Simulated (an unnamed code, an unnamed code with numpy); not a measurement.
# Carriers in SnO2, part 3 of 3

Aim: where do the bands of SnO2 have their extrema, how heavy are electrons and holes, and what Seebeck coefficient follows?

unnamed code; DFT PBEsol, scalar-relativistic, plane waves, PAW; PAW set soft_1.

So far. Step 5 (Band mesh and path): The path shows an indirect gap of 0.85 eV (valence top between X and M, conduction bottom at Γ). The least direct gap is 0.93 eV. Step 8 (Effective masses): The refined gap is 0.841 eV, 7 meV under the value on the ground-state mesh, which misses an extremum.

**9. Transport from the interpolated bands (continued)**

Rigid bands, constant relaxation time; rows that the mesh does not resolve are left out; x, y and z agree. Transport, by row:

| T (K) | doping (cm^-3, + holes) | mu - E_VBM (eV) | S x (uV/K) | sigma/tau x (1/(Ω m s)) | kappa_e/tau x (W/(m K s)) | S² sigma/tau x (W/(m K² s)) | R_H, B along z (cm³/C) | Lorenz number (1e-8 V²/K²) | conductivity mass (m_e) | minority/majority carriers | mean S with tau ~ 1/DOS (uV/K) |
| --- | --- | --- | --- | --- | --- | --- | --- | --- | --- | --- | --- |
| 300 | -3.00e20 | 1.627 | -12.8 | 3.17e19 | 2.28e14 | 5.23e9 | -0.0206 | 2.39 | 0.267 | 2.40e-27 | -5.2 |
| 300 | 1.00e17 | 0.2491 | 1011 | 9.67e14 | 3.78e9 | 9.88e8 | 54 | 1.3 | 2.92 | 1.60e-9 | 986.5 |
| 300 | 1.00e18 | 0.1896 | 812.4 | 9.67e15 | 3.78e10 | 6.38e9 | 5.4 | 1.3 | 2.92 | 1.60e-11 | 788.1 |
| 300 | 3.00e18 | 0.1611 | 717.7 | 2.90e16 | 1.13e11 | 1.49e10 | 1.8 | 1.3 | 2.92 | 1.80e-12 | 693.4 |
| 300 | 1.00e19 | 0.13 | 614 | 9.66e16 | 3.78e11 | 3.64e10 | 0.54 | 1.3 | 2.92 | 1.60e-13 | 589.7 |
| 300 | 3.00e19 | 0.1015 | 519.4 | 2.90e17 | 1.13e12 | 7.81e10 | 0.18 | 1.3 | 2.92 | 1.80e-14 | 495.2 |
| 300 | 1.00e20 | 0.0699 | 415.8 | 9.63e17 | 3.78e12 | 1.66e11 | 0.054 | 1.31 | 2.93 | 1.60e-15 | 392 |
| 300 | 3.00e20 | 0.0402 | 321.5 | 2.86e18 | 1.14e13 | 2.96e11 | 0.018 | 1.32 | 2.95 | 1.70e-16 | 298.8 |
| 300 | 1.00e21 | 0.0047 | 219.2 | 9.27e18 | 3.83e13 | 4.45e11 | 0.00542 | 1.38 | 3.04 | 1.30e-17 | 199.8 |
| 600 | -3.00e20 | 1.622 | -26.9 | 3.13e19 | 4.49e14 | 2.27e10 | -0.0209 | 2.39 | 0.27 | 3.00e-13 | -2.4 |
| 600 | -1.00e20 | 1.267 | -49.7 | 1.29e19 | 1.82e14 | 3.19e10 | -0.0627 | 2.35 | 0.218 | 8.70e-10 | -18.1 |
| 600 | -3.00e18 | 0.8337 | -251.7 | 5.02e17 | 5.70e12 | 3.18e10 | -2.09 | 1.89 | 0.168 | 1.30e-4 | -199.1 |
| 600 | -1.00e18 | 0.7692 | -342.1 | 1.69e17 | 1.90e12 | 1.98e10 | -6.26 | 1.87 | 0.167 | 0.0013 | -288.1 |
| 600 | -1.00e17 | 0.6528 | -519.7 | 1.92e16 | 3.93e11 | 5.19e9 | -55.1 | 3.41 | - | 0.11 | -473.9 |
| 600 | 1.00e17 | 0.5396 | -211.8 | 3.02e15 | 1.19e12 | 1.35e8 | -249 | 65.9 | - | 0.11 | -668.7 |
| 600 | 1.00e18 | 0.4267 | 817.7 | 7.86e15 | 5.03e11 | 5.25e9 | 1.07 | 10.7 | 3.59 | 0.0014 | -754.8 |
| 600 | 3.00e18 | 0.3699 | 771.9 | 2.29e16 | 3.14e11 | 1.36e10 | 1.7 | 2.29 | 3.69 | 1.60e-4 | -148.4 |
| 600 | 1.00e19 | 0.3076 | 673.9 | 7.60e16 | 5.80e11 | 3.45e10 | 0.558 | 1.27 | 3.71 | 1.40e-5 | 506.4 |
| 600 | 3.00e19 | 0.2507 | 579.7 | 2.28e17 | 1.62e12 | 7.66e10 | 0.188 | 1.18 | 3.71 | 1.60e-6 | 549.4 |
| 600 | 1.00e20 | 0.1881 | 476.1 | 7.58e17 | 5.35e12 | 1.72e11 | 0.0563 | 1.18 | 3.72 | 1.40e-7 | 463 |
| 600 | 3.00e20 | 0.1302 | 381.5 | 2.26e18 | 1.61e13 | 3.29e11 | 0.0188 | 1.18 | 3.74 | 1.50e-8 | 370.2 |
| 600 | 1.00e21 | 0.0642 | 278.1 | 7.39e18 | 5.38e13 | 5.72e11 | 0.00563 | 1.21 | 3.81 | 1.30e-9 | 268.1 |
| 900 | -3.00e20 | 1.614 | -40.5 | 3.09e19 | 6.53e14 | 5.06e10 | -0.021 | 2.35 | 0.273 | 1.90e-8 | -4.6 |
| 900 | -1.00e20 | 1.256 | -73.4 | 1.27e19 | 2.57e14 | 6.85e10 | -0.0629 | 2.24 | 0.221 | 5.90e-6 | -31 |
| 900 | -3.00e19 | 1.02 | -133.7 | 4.37e18 | 8.09e13 | 7.81e10 | -0.21 | 2.06 | 0.194 | 4.10e-4 | -82.3 |
| 900 | -1.00e19 | 0.8841 | -208.8 | 1.55e18 | 2.77e13 | 6.77e10 | -0.626 | 1.98 | 0.183 | 0.007 | -153.2 |
| 900 | -3.00e18 | 0.7778 | -294 | 5.19e17 | 1.15e13 | 4.49e10 | -1.91 | 2.46 | - | 0.085 | -263.6 |
| 900 | -1.00e18 | 0.7175 | -338.4 | 2.59e17 | 1.02e13 | 2.97e10 | -3.81 | 4.36 | - | 0.38 | -331.6 |
| 900 | -1.00e17 | 0.6828 | -348.3 | 1.73e17 | 1.18e13 | 2.10e10 | -5.59 | 7.59 | - | 0.9 | -369.5 |
| 900 | 1.00e17 | 0.6749 | -346.9 | 1.58e17 | 1.24e13 | 1.90e10 | -6.07 | 8.74 | - | 0.9 | -377.9 |
| 900 | 1.00e18 | 0.6411 | -314.9 | 1.10e17 | 1.61e13 | 1.09e10 | -8.27 | 16.3 | - | 0.38 | -419.9 |
| 900 | 3.00e18 | 0.5859 | -107.2 | 7.06e16 | 2.36e13 | 8.12e8 | -9.82 | 37.1 | - | 0.093 | -478.6 |
| 900 | 1.00e19 | 0.4993 | 444.1 | 8.12e16 | 2.06e13 | 1.60e10 | -2.14 | 28.2 | 3.51 | 0.01 | -558.9 |
| 900 | 3.00e19 | 0.4147 | 575 | 1.98e17 | 9.95e12 | 6.56e10 | 0.0358 | 5.57 | 4.27 | 0.0011 | -534.7 |
| 900 | 1.00e20 | 0.321 | 504 | 6.43e17 | 8.36e12 | 1.63e11 | 0.0518 | 1.45 | 4.38 | 1.00e-4 | -48.8 |
| 900 | 3.00e20 | 0.2348 | 412.3 | 1.92e18 | 1.84e13 | 3.26e11 | 0.0185 | 1.07 | 4.41 | 1.10e-5 | 310.2 |
| 900 | 1.00e21 | 0.1378 | 308.9 | 6.29e18 | 5.88e13 | 6.00e11 | 0.00557 | 1.04 | 4.48 | 9.70e-7 | 297 |

Mean of the diagonal. Seebeck coefficient against p-type doping:

| p-type doping (cm^-3) | 300 K (μV/K) | 600 K (μV/K) | 900 K (μV/K) |
| --- | --- | --- | --- |
| 1.0e17 | 1011 | -212 | -347 |
| 1.0e18 | 812 | 818 | -315 |
| 3.0e18 | 718 | 772 | -107 |
| 1.0e19 | 614 | 674 | 444 |
| 3.0e19 | 519 | 580 | 575 |
| 1.0e20 | 416 | 476 | 504 |
| 3.0e20 | 322 | 382 | 412 |
| 1.0e21 | 219 | 278 | 309 |

The density of states has structure finer than the step of the table below, so its rows give means over 0.1 eV, whole bins alone (the curve runs from -1.5 to 2.34 eV). Peaks (eV: height): -1.02: 23.6, -0.48: 16.1, -0.18: 18.7, -0.06: 14.6.

Density of states against energy, zero at the valence-band maximum; means over each step:

energy (eV), density of states (states/eV/cell) and a bar:
```
     -1.4        8.5 #############
     -1.3        8.2 #############
     -1.2       13.1 #####################
     -1.1       13.6 #####################
     -1.0       19.0 ##############################
     -0.9       10.4 ################
     -0.8        4.5 #######
     -0.7        3.6 ######
     -0.6       10.6 #################
     -0.5       12.5 ####################
     -0.4       11.7 ##################
     -0.3       10.7 #################
     -0.2       14.8 #######################
     -0.1       13.2 #####################
      0.0        4.4 #######
      0.1        0.0 
      0.2        0.0 
      0.3        0.0 
      0.4        0.0 
      0.5        0.0 
      0.6        0.0 
      0.7        0.0 
      0.8        0.0 
      0.9        0.0 
      1.0        0.0 
      1.1        0.0 
      1.2        0.0 
      1.3        0.1 
      1.4        0.1 
      1.5        0.1 
      1.6        0.1 
      1.7        0.1 
      1.8        0.1 
      1.9        0.1 
      2.0        0.2 
      2.1        0.2 
      2.2        0.2
```

The hot, lightly doped rows show conduction by both carriers. Its onset is set by the gap, which a semilocal level does not get right.

Settings: bands on 8×8×8 points, 295 star functions (5 a point), sums on 50×50×50; no shift of the gap.

The thermal density-of-states mass of electrons, 0.15 mₑ, differs from 0.13 mₑ from the curvature and the valley count: higher valleys or non-parabolic bands add states within kT.

**10. Outcome**

| Quantity | Value |
| --- | --- |
| gap | 0.841 eV, indirect |
| valence-band maximum | k = (0, 0.13, 0.39) |
| conduction-band minimum | Γ |
| electron masses (mₑ) | 0.131, 0.131, 0.131 |
| hole masses (mₑ) | 1.5, 1.83, 7.91 |
| hole valleys | 12 |
| Seebeck coefficient at 300 K, p-type 1e19 cm⁻³ (x, y, z) | 614, 614, 614 µV/K |

In words: SnO2 has an indirect gap of 0.84 eV at this level, from k = (0, 0.13, 0.39) to Γ, with conductivity masses of 0.13 mₑ (from the curvature) for electrons and 2.2 mₑ for holes. The conduction valley is nearly isotropic. At low doping and high temperature, carriers excited across this gap cut the Seebeck coefficient and raise the Lorenz number. Between 1e17 and 1e18 cm⁻³ the Seebeck coefficient of holes falls by 198 µV/K, the (k/e) ln 10 = 198 µV/K a decade of a non-degenerate gas. At 300 K and 1e18 cm⁻³ the holes give a Lorenz number of 1.30e-8 V²/K², against 1.86e-8 for one parabolic band: bands that are flat along one direction or narrow against kT pull it down (1.49e-8 in two dimensions). Semilocal functionals usually give gaps that are too small, and light masses that are too light along with them. Spin–orbit coupling is left out, which can shift and split bands of the heavier elements. The PAW files were made for PBE, whichever functional acts on the valence electrons.

Measured cost of this study's runs, whether or not they are used above (unnamed code, PBEsol, SnO2, 12 atoms, cutoff 600 eV), all on 8 threads of Arm Neoverse V1, shared host:

| run | k-mesh | dense mesh | runs | wall time |
| --- | --- | --- | --- | --- |
| SCF | 4×4×4 | – | 1 | 2.6 s |
| cell relaxation | 6×6×6 | – | 2 | 13 to 17 s each |
| SCF, dense-mesh levels and bands, from a saved state | 6×6×6 | 8×8×8 | 1 | 13 s |
| SCF and states at listed k-points, from a saved state | 6×6×6 | – | 3 | 7 to 18 s each |

Each time is that of one step. Some steps read the files of earlier runs, which need not all be listed here.

[Launcher and loader lines and one remark on files are left out of these logs.]

[Logs are printed without paths, hosts, clocks, repeated set-up lines and the standing remarks that a program may print on its own settings, such as how far it seeks lower states.]

[Hosts, paths, dates, database ids (printed as entryN), source tags and the programs' standing remarks are cut or masked in the printed files.]
